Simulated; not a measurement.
# Cu3Au (Pm-3m): phonon-mediated transition temperature

What Tc do the phonons of Cu3Au (Pm-3m) give, and how does it depend on μ*? The cell shown first is a relaxed one, from steps not shown here.

Calculated with an electronic-structure code; DFT PBE, scalar-relativistic, plane waves, PAW; PAW set soft_1.

## (1) The cell after earlier relaxation steps

Symmetry: Pm-3m, No. 221, cubic system. The conventional cell has a = 3.783 Å, b = 3.783 Å, c = 3.783 Å, α = 90.00°, β = 90.00°, γ = 90.00°. Nearest to Cu lie 4 Au at 2.67 Å and 8 Cu at 2.67 Å. Au has 12 Cu at 2.67 Å nearest. Farther neighbours are not listed.

## (2) Resistivity: q 2×2×2, k 6×6×6, scattering 8×8×8

The run that gives the couplings also evaluates McMillan's and Allen and Dynes's formulas and, where asked, the Eliashberg equations, over a range of μ*.

Input file input.yaml:

```yaml
crystal:
  lattice:
    - [3.7827407672, 0.0, 0.0]
    - [0.0, 3.7827407672, 0.0]
    - [0.0, 0.0, 3.7827407672]
  atoms:
    - { symbol: Cu, position: [0.0, 0.5, 0.5] }
    - { symbol: Cu, position: [0.5, 0.0, 0.5] }
    - { symbol: Cu, position: [0.5, 0.5, 0.0] }
    - { symbol: Au, position: [0.0, 0.0, 0.0] }
kpoints:
  mp_grid: { grid: [6, 6, 6] }
hamiltonian:
  xc: pbe
  pseudopotentials: { kind: paw, paw: { folder: soft_1 } }
scf:
  occupations: { method: methfessel_paxton, width: 0.2 }
output:
  eigenvalues: true
phonons:
  method: dfpt
  qmesh: [2, 2, 2]
  temperatures: { t_max: 1000, t_step: 50 }
  qpath:
    path:
      - [[0.0, 0.0, 0.0], [0.0, 0.5, 0.0], [0.5, 0.5, 0.0], [0.0, 0.0, 0.0], [0.5, 0.5, 0.5], [0.0, 0.5, 0.0]]
      - [[0.5, 0.5, 0.5], [0.5, 0.5, 0.0]]
    npoints: 10
  electrical_resistivity:
    mesh: [8, 8, 8]
    temperatures: [20.0, 50.0, 77.0, 100.0, 150.0, 200.0, 300.0, 400.0, 600.0, 800.0]
  superconductivity: { mesh: [8, 8, 8] }
```

Started as:

```
dft run input.yaml --threads 4 --pin off --max-ram 12288MiB --backend cpu --events-out ev --progress --plain --runs-dir out
```

Numbers of over 12 decimals in the logs are rounded to 6 here.

The program printed:

```text
Engine: dft, x86_64-unknown-linux-gnu
Pseudopotentials: kind: paw
Pseudopotential: Cu, paw, valence charge 19, recommended cutoff 420 eV (normal), soft_1/Cu.paw
Pseudopotential: Au, paw, valence charge 19, recommended cutoff 420 eV (normal), soft_1/Au.paw
Functional definition: PBE
  parameter kappa = 0.804
  parameter beta = 0.066725
  exchange = pbe_x(kappa = kappa, mu = beta*pi^2/3)
  correlation = pbe_c(beta = beta)
Crystal: 4 atoms, lattice volume = 54.128 Å³
Basis set: ecut = 420 eV, 1021 PW (Γ), exchange–correlation on 54×54×54 points (8 copies of the dense FFT grid, shifted against one another)
Bands: 46, of which v1, the nominal top of the filled ones, is band 38 counted from 1 (37 counted from 0)
Symmetry: 48 space group operations
k-points: 20 of 216
Non-local potential: Cu, projectors of the file, l = 0: 3, l = 1: 2, l = 2: 3, l = 3: 1
Non-local potential: Au, projectors of the file, l = 0: 3, l = 1: 2, l = 2: 2, l = 3: 1
PAW form: soft (Blöchl's): semilocal exchange-correlation on the pseudo side does not see the compensation charge
PAW one-centre angular grid: Cu, 590 points (default); XC on 64 Gauss nodes
PAW one-centre angular grid: Au, 590 points (default); XC on 64 Gauss nodes
Initial density: superposition of atomic densities (chi_scale 0.1, normalization cell, long waves kept (reshape's long-wave potential 0.00 eV rms))
Initial wavefunctions: pseudopotential atomic-orbital guess
Functional: x = pbe(κ = 0.804, μ = 0.219515), c = pbe(β = 0.066725)
SCF iter   1: F=—  HF=-33032.535973 eV  |F-HF|=—  |Δ(HF+E_count)|=         —  Δρ=1.87e-1  dr2=3.24e1  ethr=3.10e-3  ⟨swp⟩=5.7  Hψ=2913  notcnv=0
preconditioner: auto → Kerker (q_TF=auto, 2.887 Å⁻¹)  [metal: Δε(μ)=0.051 eV  Ē_g=10.120 eV  σ=0.200 eV  W_gap=0.21  n_scr=26 (ndim 8)  ℏωp=33.5 eV  f_vac=0.000  D(μ)=1.48/eV (n_scr^D=6)]
SCF iter   2: F=—  HF=-33028.907740 eV  |F-HF|=—  |Δ(HF+E_count)|=    3.63e0  S|Δr|=    0.00e0  Δρ=1.02e-1  dr2=1.05e1  ethr=3.10e-3  ⟨swp⟩=2.3  Hψ=1698  notcnv=0  defer=50
preconditioner: auto → Resta (q_TF=auto, 2.887 Å⁻¹)  ε∞=11.9  [insulator: Δε(μ)=0.293 eV  Ē_g=10.130 eV  σ=0.200 eV  W_gap=0.64  n_scr=26 (ndim 8)  ℏωp=33.5 eV  f_vac=0.000  D(μ)=1.14/eV (n_scr^D=6)  ε∞_Penn≈11.9]
SCF iter   3: F=—  HF=-33027.075554 eV  |F-HF|=—  |Δ(HF+E_count)|=    1.83e0  S|Δr|=    0.00e0  Δρ=2.30e-2  dr2=5.80e-1  ethr=3.10e-3  ⟨swp⟩=2.9  Hψ=1627  notcnv=0  defer=45
SCF iter   4: F=—  HF=-33026.933865 eV  |F-HF|=—  |Δ(HF+E_count)|=   1.42e-1  S|Δr|=    0.00e0  Δρ=1.33e-2  dr2=7.87e-2  ethr=7.63e-4  ⟨swp⟩=2.4  Hψ=1523  notcnv=0  defer=48
SCF iter   5: F=—  HF=-33026.921748 eV  |F-HF|=—  |Δ(HF+E_count)|=   1.21e-2  S|Δr|=    0.00e0  Δρ=5.10e-3  dr2=9.57e-3  ethr=1.04e-4  ⟨swp⟩=2.0  Hψ=1261  notcnv=0  defer=48
SCF iter   6: F=—  HF=-33026.917592 eV  |F-HF|=—  |Δ(HF+E_count)|=   4.16e-3  S|Δr|=    0.00e0  Δρ=2.32e-3  dr2=3.02e-3  ethr=1.26e-5  ⟨swp⟩=2.0  Hψ=1321  notcnv=0  defer=48
SCF iter   7: F=—  HF=-33026.916602 eV  |F-HF|=—  |Δ(HF+E_count)|=   9.90e-4  S|Δr|=    0.00e0  Δρ=7.00e-4  dr2=5.18e-4  ethr=3.97e-6  ⟨swp⟩=2.1  Hψ=1205  notcnv=0  defer=48
SCF iter   8: F=—  HF=-33026.916427 eV  |F-HF|=—  |Δ(HF+E_count)|=   1.74e-4  S|Δr|=    0.00e0  Δρ=1.13e-4  dr2=7.36e-6  ethr=6.81e-7  ⟨swp⟩=2.0  Hψ=1184  notcnv=0  defer=48
SCF iter   9: F=—  HF=-33026.916405 eV  |F-HF|=—  |Δ(HF+E_count)|=   2.20e-5  S|Δr|=    0.00e0  Δρ=3.31e-5  dr2=8.29e-7  ethr=9.68e-9  ⟨swp⟩=2.1  Hψ=1265  notcnv=0  defer=48
SCF iter  10: F=—  HF=-33026.916413 eV  |F-HF|=—  |Δ(HF+E_count)|=   8.12e-6  S|Δr|=    0.00e0  Δρ=6.11e-6  dr2=1.64e-8  ethr=1.09e-9  ⟨swp⟩=2.0  Hψ=1298  notcnv=0  defer=48
[...]
SCF 1 converged in 13 iterations: F = -33026.916413 eV  dr2 = 1.07e-12
  greatest PAW one-centre occupation: 1.000 electrons in one spin orbital (limit 2), on the Au atom at site 3 (counted from 0), in its partial waves of l = 0
Initial density: read from a saved state, or passed on in memory by an earlier SCF of this step, an earlier step, the calling program or the single point that the run made first
[...]
eigensolver tolerance schedule: the retry pair's looser diagonalisation over-reported the residual by 149315.51 of it (diagonalisation noise at 2.01 of the residual, at the tolerance the schedule requests for it); recorded, not acted on — ethr = c·dr2/N_el stays at c = 1.0e-1
preconditioner: auto → Kerker (q_TF=auto, 2.887 Å⁻¹)  [metal: Δε(μ)=0.111 eV  Ē_g=10.280 eV  σ=0.200 eV  W_gap=0.40  n_scr=26 (ndim 8)  ℏωp=33.5 eV  f_vac=0.000  D(μ)=1.57/eV (n_scr^D=6)]
[...]
SCF 2 converged in 3 iterations: F = -33026.916413 eV  dr2 = 8.12e-12
phonons: the bands overlap, so this run is a metal and interpolates without the dipole-dipole term. If the crystal is really an insulator or semiconductor, its LO-TO splitting is missing
NSCF: frozen V_eff on 20 k-points
NSCF: frozen V_eff on 64 k-points
DFPT response loops at q = (0, 0, 0) (fractional): preconditioner auto → Kerker (q_TF=auto, 2.887 Å⁻¹) (partly filled bands, converged f_vac=0.000); β = 1.00, the filter's whole step (`scf.mixing.beta` (0.50) is not read by the response loops under this deck's `scf.mixing.preconditioner`; to damp them name `kerker` or `kerker_dos`, under which they read `scf.mixing.beta`, and type it under 1.00, their step now; both keys bind the ground state too); Broyden in place of MSR1
NSCF: frozen V_eff on 128 k-points
DFPT response loops at q = (0, 0, -0.5) (fractional): mixed as the last ones told, above
NSCF: frozen V_eff on 128 k-points
DFPT response loops at q = (0, -0.5, -0.5) (fractional): mixed as the last ones told, above
NSCF: frozen V_eff on 128 k-points
DFPT response loops at q = (-0.5, -0.5, -0.5) (fractional): mixed as the last ones told, above
[...]
SCF iter   4: F=—  HF=-33026.933865 eV  |F-HF|=—  |Δ(HF+E_count)|=   1.42e-1  S|Δr|=    0.00e0  Δρ=1.33e-2  dr2=7.87e-2  ethr=7.63e-4  ⟨swp⟩=2.4  Hψ=1523  notcnv=0  defer=48
SCF iter   5: F=—  HF=-33026.921748 eV  |F-HF|=—  |Δ(HF+E_count)|=   1.21e-2  S|Δr|=    0.00e0  Δρ=5.10e-3  dr2=9.57e-3  ethr=1.04e-4  ⟨swp⟩=2.0  Hψ=1261  notcnv=0  defer=48
SCF iter   6: F=—  HF=-33026.917592 eV  |F-HF|=—  |Δ(HF+E_count)|=   4.16e-3  S|Δr|=    0.00e0  Δρ=2.32e-3  dr2=3.02e-3  ethr=1.26e-5  ⟨swp⟩=2.0  Hψ=1321  notcnv=0  defer=48
SCF iter   7: F=—  HF=-33026.916602 eV  |F-HF|=—  |Δ(HF+E_count)|=   9.90e-4  S|Δr|=    0.00e0  Δρ=7.00e-4  dr2=5.18e-4  ethr=3.97e-6  ⟨swp⟩=2.1  Hψ=1205  notcnv=0  defer=48
[...]
q = [-0.5000, -0.5000, -0.5000] (star 1, 3 solved perturbations in 144 linear systems a pass and spin channel, the states on 64 of 216 k-point pairs; hermiticity 2.94e-8, symmetrization 1.68e-12): 69.58 69.58 69.58 81.46 81.46 135.75 135.75 135.75 174.41 218.43 218.43 218.43
  sum rule: each row above includes the acoustic sum rule's correction from the zone centre's row sums; it moved no ω² by more than (0.32 cm⁻¹)²
  mesh force constants: q→R imaginary residual 1.68e-17; ASR residual 4.596e-5 → 0.000e0 eV/Å²; symmetrization residual 5.329e-15 eV/Å²
  interpolated dispersion: 62 rows × 12 modes
  density of states and harmonic sums: on the 16×16×16 q-mesh, interpolated from the force constants of a 2×2×2 supercell (no non-analytic term)
  largest difference from the sums on the solved wave vectors: F 9.34e-2 eV, S 1.26e-4 and C_V 3.23e-5 eV/K
  zero-point energy: 0.100304 eV/cell   skipped modes (ω ≤ 0): 3   left out of the sums: 6.10e-5 of the cell's modes: C_V's classical limit lies that fraction below 3 k_B per atom; for a crystal, a wire or a layer, F and S can be off by more, and a phonons.interpolated_qmesh denser along its periods is the remedy for the sampling
--- Electrical resistivity: potentials and phonons of a 2×2×2 supercell ---
  scattering by harmonic phonons alone, with no dipole-dipole term; scattering by other electrons, impurities, surfaces and spin disorder is left out, and so is spin–orbit coupling
  the resistivity is that of a variational response, whose dependence on the energy is improved iteratively
  at the Fermi level of each mesh (of a tensor a third of its trace):
           mesh   spin    states/(eV spin)  plasma energy (eV)         λ      λ_tr    ħω_log (meV)
          8×8×8                     0.7333              5.2686    0.1801    0.2029          13.494
          4×4×4                     0.6125              3.6437    0.1675    0.1927          13.756
  resistivity on the deck's mesh, µΩ·cm:
     T (K)       trace/3  mesh converged            xx            yy            zz    lowest order   relaxation time
     20.00     2.5091e-2              no     2.5091e-2     2.5091e-2     2.5091e-2       4.6419e-2         2.7900e-2
     50.00     5.3831e-1              no     5.3831e-1     5.3831e-1     5.3831e-1       6.7432e-1         5.3922e-1
     77.00      1.3605e0              no      1.3605e0      1.3605e0      1.3605e0        1.5356e0          1.3537e0
    100.00      2.1128e0              no      2.1128e0      2.1128e0      2.1128e0        2.2988e0          2.1031e0
    150.00      3.6940e0              no      3.6940e0      3.6940e0      3.6940e0        3.9113e0          3.6830e0
    200.00      5.1869e0              no      5.1869e0      5.1869e0      5.1869e0        5.4538e0          5.1756e0
    300.00      8.0159e0              no      8.0159e0      8.0159e0      8.0159e0        8.4102e0          8.0038e0
    400.00      1.0708e1              no      1.0708e1      1.0708e1      1.0708e1        1.1267e1          1.0700e1
    600.00      1.5755e1              no      1.5755e1      1.5755e1      1.5755e1        1.6795e1          1.5774e1
    800.00      2.0410e1              no      2.0410e1      2.0410e1      2.0410e1        2.2117e1          2.0480e1
  mean free path at 20 K (of a tensor a third of its trace): 8720 nm by what each carries, 5491 by the Fermi surface alone
  mean free path at 50 K (of a tensor a third of its trace): 356 nm by what each carries, 256 by the Fermi surface alone
  mean free path at 77 K (of a tensor a third of its trace): 134 nm by what each carries, 101 by the Fermi surface alone
  mean free path at 100 K (of a tensor a third of its trace): 84.4 nm by what each carries, 65.2 by the Fermi surface alone
  mean free path at 150 K (of a tensor a third of its trace): 47.3 nm by what each carries, 37.3 by the Fermi surface alone
  mean free path at 200 K (of a tensor a third of its trace): 33.5 nm by what each carries, 26.6 by the Fermi surface alone
  mean free path at 300 K (of a tensor a third of its trace): 21.7 nm by what each carries, 17.2 by the Fermi surface alone
  mean free path at 400 K (of a tensor a third of its trace): 16.4 nm by what each carries, 12.9 by the Fermi surface alone
  mean free path at 600 K (of a tensor a third of its trace): 11.5 nm by what each carries, 8.74 by the Fermi surface alone
  mean free path at 800 K (of a tensor a third of its trace): 9.19 nm by what each carries, 6.75 by the Fermi surface alone
  the resistivity times a path that all electrons share, by the Fermi surface of the deck's mesh alone (a third of the trace): 1.378e-15 Ω·m²
  not converged in the mesh (λ; λ_tr; the resistivity at 20 K by 76.96 %; the resistivity at 50 K by 103.78 %; the resistivity at 77 K by 101.69 %; the resistivity at 100 K by 101.19 %; the resistivity at 150 K by 101.41 %; the resistivity at 200 K by 102.17 %; the resistivity at 300 K by 104.25 %; the resistivity at 400 K by 106.64 %; the resistivity at 600 K by 111.90 %; the resistivity at 800 K by 117.40 %): betwe [...]
  vibrations of 8 cells: unjudged by the run; compare a larger repeat
  the changes of the potential over all sites missed a rigid shift's by 0.00 % (the site terms' by 0.01 %)
  at the force constants' own smearing the fine mesh and the k-points of their solves give squared frequencies that differ by 9.6 % of the larger at the most, at (-0.5, -0.5, -0.5)
--- Superconductivity: potentials and phonons of a 2×2×2 supercell ---
           mesh         λ    ħω_log (meV)  μ* declared at (meV)
          8×8×8    0.1801          13.494               15.729
          4×4×4    0.1675          13.756               15.667
  λ by the species' shares of the modes' patterns: Cu 0.1257, Au 0.0544
  with the Fermi level up to 26.9 meV (the hardest mode) off, states and modes as they are: density of states 0.6830 to 0.7738 /eV of one spin and cell, λ 0.1748 to 0.1834
  transition temperature on the deck's mesh (K), isotropic and anisotropic, restricted to the Fermi surface (FSR) and over the full bandwidth (FBW), and the last with the density of states resolved in a narrower window:
        μ*   McMillan   Allen–Dynes      iso. FSR      iso. FBW    aniso. FSR    aniso. FBW  narrow window
      0.08      0.000         0.000    none_found    none_found    none_found    none_found     none_found
      0.10      0.000         0.000    none_found    none_found    none_found    none_found     none_found
      0.12      0.000         0.000    none_found    none_found    none_found    none_found     none_found
      0.13      0.000         0.000    none_found    none_found    none_found    none_found     none_found
      0.14      0.000         0.000    none_found    none_found    none_found    none_found     none_found
      0.16      0.000         0.000    none_found    none_found    none_found    none_found     none_found
      0.20          -             -    none_found    none_found    none_found    none_found     none_found
  none_found: no transition down to 0.1 K
  isotope coefficients −∂ln Tc/∂ln M under μ* = 0.13, the force constants as they are, of the isotropic transitions restricted to the Fermi surface and over the full bandwidth: Cu - and -, Au - and -
  not converged in the mesh (λ): between neighbouring meshes, the two finest first, λ moves by 6.98 % and the anisotropic transition temperature over the full bandwidth at μ* = 0.13 by nothing (neither mesh has one); converged means that the two finest part by at most 2.00 % and 5.00 %
  vibrations of 8 cells: unjudged by the run; compare a larger repeat
  the changes of the potential over all sites missed a rigid shift's by 0.00 % (the site terms' by 0.01 %)
  at the force constants' own smearing the fine mesh and the k-points of their solves give squared frequencies that differ by 9.6 % of the larger at the most, at (-0.5, -0.5, -0.5)
[key lines of the parts left out:]
SCF converged after 13 iterations
Free energy (F): -33026.916413 eV
Fermi energy:    17.179218 eV
```

The job ended after 3.8 min (4 threads of Intel Xeon Platinum 8488C (Sapphire Rapids), shared host; peak memory 4.4 GiB).

Numbers from this step:

```
volume per atom                                                                : 13.53 Å³/atom
metallic on mesh                                                               : yes
gap on the k-mesh                                                              : 0 eV
zero point energy                                                              : 0.1003 eV/cell
share of imaginary modes in the plain interpolation between solved wavevectors : 0
highest frequency, solved or plainly interpolated                              : 218.4 cm⁻¹
Debye temperature (second moment)                                              : 265 K
resistivity at 300 K                                                           : 8.016 μΩ cm
coupling constant λ                                                            : 0.1801
density of states at the Fermi level                                           : 0.7333 states/eV a spin and cell
log mean phonon energy ħω_log                                                  : 13.49 meV
transport coupling constant λ_tr                                               : 0.2029, 0.2029, 0.2029 (xx, yy, zz)
Drude plasma energy                                                            : 5.269, 5.269, 5.269 eV (xx, yy, zz)
resistivity times mean free path                                               : 13.78, 13.78, 13.78 × 10⁻¹⁶ Ω m² (xx, yy, zz)
second-moment phonon energy ħω₂                                                : 15.73 meV
```

An empty cell: under 1 mK by a formula, or no transition down to the floor of the Eliashberg search. Transition temperatures:

```csv
μ*,McMillan Tc (K),Allen–Dynes Tc (K)
0.08,-,-
0.1,-,-
0.12,-,-
0.13,-,-
0.14,-,-
0.16,-,-
0.2,-,-
```

[end of part 1 of 2]

[Logs are printed without paths, hosts, clocks, repeated set-up lines and the standing remarks that a program may print on its own settings, such as how far it seeks lower states.]

[Hosts, paths, dates, database ids (printed as entryN), source tags and the programs' standing remarks are cut or masked in the printed files.]
